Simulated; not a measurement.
# Lattice heat capacity at 100 K and zero-point energy of CaHg from three phonon band edges

## Problem

A published phonon plot often lets one read off the edges of the bands but not the density of states. Two quantities are still wanted from it: the lattice heat capacity, for a low-temperature heat budget, and the zero-point energy, as a correction when the energies of competing compounds are compared.

The case here is CaHg in the cubic structure Pm-3m, with one calcium and one mercury atom in the cell. The starting structure came from the Materials Project, and this form need not be the stable one. Mercury is about five times as heavy as calcium, and a gap separates the three acoustic branches from the three optical ones.

| quantity | symbol | value | unit | origin |
| --- | --- | --- | --- | --- |
| top of the acoustic branches | ν~_a | 59.80 | cm⁻¹ | computed [1] |
| bottom of the optical branches | ν~_1 | 121.2 | cm⁻¹ | computed [1] |
| top of the optical branches | ν~_2 | 190.7 | cm⁻¹ | computed [1] |
| temperature | T | 100 | K | chosen condition |
| highest second-lowest frequency over the computed wavevectors (about the top of the transverse acoustic branches) | ν~_TA | 51.49 | cm⁻¹ | computed [1] |
| arithmetic mean frequency of the whole spectrum | ⟨ν~⟩ | 105.1 | cm⁻¹ | computed [1] |

[1] Computed: unnamed code, DFT LDA, scalar-relativistic, plane waves, PAW.

Constants: hc/k_B = 1.4388 K per cm⁻¹; R = 8.3145 J/(mol K); 0.12398 meV per cm⁻¹.

The frequencies are computed, not measured. The last two rows bear only on part (d). The bracketed remark beside 51.49 cm⁻¹ should not be relied on: the value is picked by order of frequency, not by the direction in which the atoms move, and the transverse branches reach higher.

(a) Treat the acoustic branches as a Debye spectrum and the optical branches as one Einstein oscillator. Derive the heat capacity of a mole of atoms and the zero-point energy an atom.

(b) Evaluate the heat capacity at 100 K.

(c) Evaluate the zero-point energy.

(d) Compare both with sums over the full spectrum, and decide which of the two bands is modelled badly.

## Solution

### From one oscillator to two bands

A harmonic mode of wavenumber ν̃ has the mean energy

u = hcν̃ [½ + 1/(eˣ − 1)], with x = hcν̃/(k_B T).

Its derivative with respect to temperature is the heat capacity of the mode:

c = k_B x²eˣ/(eˣ − 1)².

N atoms form N/2 cells. Each cell supplies three acoustic and three optical modes, so each band holds 3N/2 modes and has the classical limit 3R/2 for a mole of atoms.

**Acoustic band.** The first approximation is that frequency is proportional to wavevector, with one slope for all directions and branches. The number of modes below ν̃ then grows as ν̃³. The second is that this spectrum ends at the top of the real band, ν̃_a. Counting the modes fixes the density:

g(ν̃) = (3N/2) × 3ν̃²/ν̃_a³.

Integrating c over this density, with t = hcν̃/(k_B T) as variable, gives

C_a = (3R/2) × 3I/x_a³, I = ∫₀^(x_a) t⁴eᵗ/(eᵗ − 1)² dt.

**Optical band.** All 3N/2 modes are given one wavenumber ν̃_E:

C_o = (3R/2) x_E² exp(x_E)/[exp(x_E) − 1]².

To place ν̃_E, a rough rule from ionic crystals is borrowed. The two transverse branches are put at the lower edge and the longitudinal one at the upper edge:

ν̃_E = (2ν̃₁ + ν̃₂)/3.

**Zero-point energy.** Each mode holds ½hcν̃. The mean wavenumber of the Debye band is

∫₀^(ν̃_a) 3ν̃³/ν̃_a³ dν̃ = ¾ν̃_a.

With 3/2 modes an atom in each band,

Z = (3/2) hc [(3/8)ν̃_a + ½ν̃_E].

### Heat capacity at 100 K

The reduced acoustic cut-off is

x_a = 1.4388 × 59.80/100 = 0.8604.

The integral is done by Simpson's rule with eight intervals. The integrand tends to t² for small t, so it starts from zero.

Integrand t⁴eᵗ/(eᵗ − 1)² at 9 even points from 0 to the upper limit (arithmetic):

| t | integrand | Simpson weight |
| --- | --- | --- |
| 0 | 0 | 1 |
| 0.1076 | 0.01156 | 4 |
| 0.2151 | 0.04609 | 2 |
| 0.3226 | 0.1032 | 4 |
| 0.4302 | 0.1822 | 2 |
| 0.5378 | 0.2823 | 4 |
| 0.6453 | 0.4023 | 2 |
| 0.7529 | 0.5408 | 4 |
| 0.8604 | 0.6963 | 1 |

Each integrand is multiplied by its weight, the products are added, and the sum is multiplied by a third of the step:

I = (0.8604/24) × Σ(weight × integrand) = 0.2047.

The acoustic part follows:

C_a = 1.5 × 8.3145 × 3 × 0.2047/0.8604³ = 12.02 J/(mol K).

A limiting case checks this. For small x the heat capacity of a mode is k_B(1 − x²/12), and the Debye average of x² is (3/5)x_a². The band should therefore lie x_a²/20, or about 4 %, below 3R/2, as it does.

For the optical part,

ν̃_E = (2 × 121.2 + 190.7)/3 = 144.4 cm⁻¹,

x_E = 1.4388 × 144.4/100 = 2.078.

With exp(2.078) = 7.988, kept unrounded in the calculator,

C_o = 1.5 × 8.3145 × 2.078² × exp(2.078)/[exp(2.078) − 1]² = 8.809 J/(mol K).

The sum is

C_V = 12.02 + 8.809 = 20.83 J/(mol K).

### Zero-point energy

The bracket in the formula for Z is

(3/8) × 59.80 + 144.4/2 = 94.62 cm⁻¹,

and therefore

Z = 1.5 × 0.12398 × 94.62 = 17.60 meV an atom.

### Which band causes the misses

The references are harmonic sums over the full spectrum of the same calculation from which the edges were read. The comparison therefore tests the assumed shape of the spectrum, not the computed frequencies.

| quantity | model | reference value | unit | model less reference |
| --- | --- | --- | --- | --- |
| heat capacity at 100 K, against the sum over the full harmonic spectrum | 20.83 | 20.04 (a) | J/(mol K) | +0.79 (+3.9 %) |
| zero-point energy an atom, against the sum over the full harmonic spectrum | 17.60 | 19.54 (a) | meV | −1.9 (−9.9 %) |

(a) Full calculation, as in [1].

The runs behind the computed values (settings):

| task | program | k mesh | q mesh or supercell | cutoff | occupations | volume an atom (Å³) | gap on the mesh (eV) |
| --- | --- | --- | --- | --- | --- | --- | --- |
| phonons by linear response | unnamed code | 12×12×12 | 3×3×3 | 420 eV | methfessel-paxton 0.15 eV | 24.381 | none |

The bracket of 94.62 cm⁻¹ is also the mean wavenumber of the model spectrum. The full spectrum has 105.1 cm⁻¹. Each band holds half the modes, so the shortfalls of the two band means add up to twice the difference, about 21 cm⁻¹.

The acoustic band can supply only part of this. Its Debye mean is about 45 cm⁻¹. Even if every acoustic mode sat at the very top of its band, at 59.80 cm⁻¹, about 6 cm⁻¹ would remain for the optical band. This shows that ν̃_E is too low. The tabulated 51.49 cm⁻¹ cannot sharpen this bound. It limits the two lowest modes only at the computed wavevectors, and between these the second-lowest frequency rises higher. Nor is it a limit for transverse modes: at some of the computed wavevectors the second-lowest mode is longitudinal, and a transverse one lies above both it and the tabulated value.

The full spectrum settles the shares: its acoustic mean is about 48 cm⁻¹, only some 3 cm⁻¹ above the Debye value, so most of the shortfall is optical. The flattening of real branches near the zone boundary, which the Debye spectrum leaves out, moves weight upwards and slightly outweighs the effect of a single cut-off for all branches.

The heat capacity points to the same band. With all acoustic modes at the top of their band, C_a would fall by only about 0.3 J/(mol K), less than half the excess. Differentiating C_o gives

d ln C_o/d ln ν̃_E = 2 + x_E − 2x_E exp(x_E)/[exp(x_E) − 1] ≈ −0.7,

or about −0.04 J/(mol K) for each cm⁻¹. Raising ν̃_E by some 20 cm⁻¹, with the acoustic part left alone, would nearly close both misses.

The fault lies in the borrowed rule. CaHg is computed to be a metal, whose electrons screen the long-range field that lifts the longitudinal mode in an ionic crystal. At zero wavevector the three optical modes of this cubic structure then coincide. The width of the band comes from dispersion, and nothing holds two branches at its lower edge. The full spectrum has its optical mean slightly above the middle of the band, whereas the rule puts it a third of the way up.

### What limits the accuracy

The three edges alone give the heat capacity of this structure to about 4 % at 100 K, but leave the zero-point energy about 10 % low. The limiting input is the position of ν̃_E within the optical band. Near the values used here, Z varies roughly as ν̃_E to the power 0.8 and C_V as ν̃_E to the power −0.3.

The heat capacity improves on warming, as both bands approach their classical limits. On cooling below 100 K the relative error grows, at first mainly through the optical band. At a few kelvin the heat capacity depends on the sound velocities, which the band edges do not contain.

An error common to all the computed frequencies is not seen in the comparison. If it were 5 %, an ordinary size for this level of theory, Z would move by 5 % and C_V by less than 2 % the other way. A measured heat capacity would also include a small electronic part and the effects of thermal expansion.

Wall times in the study that this comes from, which may hold more runs than are used here (LDA, CaHg, 2 atoms, k-mesh 12×12×12, cutoff 420 eV), all on 2 threads of AMD EPYC 9R45 (Zen 5), shared host:

| run | q-mesh | wall time |
| --- | --- | --- |
| cell relaxation | – | 2.1 s |
| DFPT phonons | 3×3×3 | 97 s |
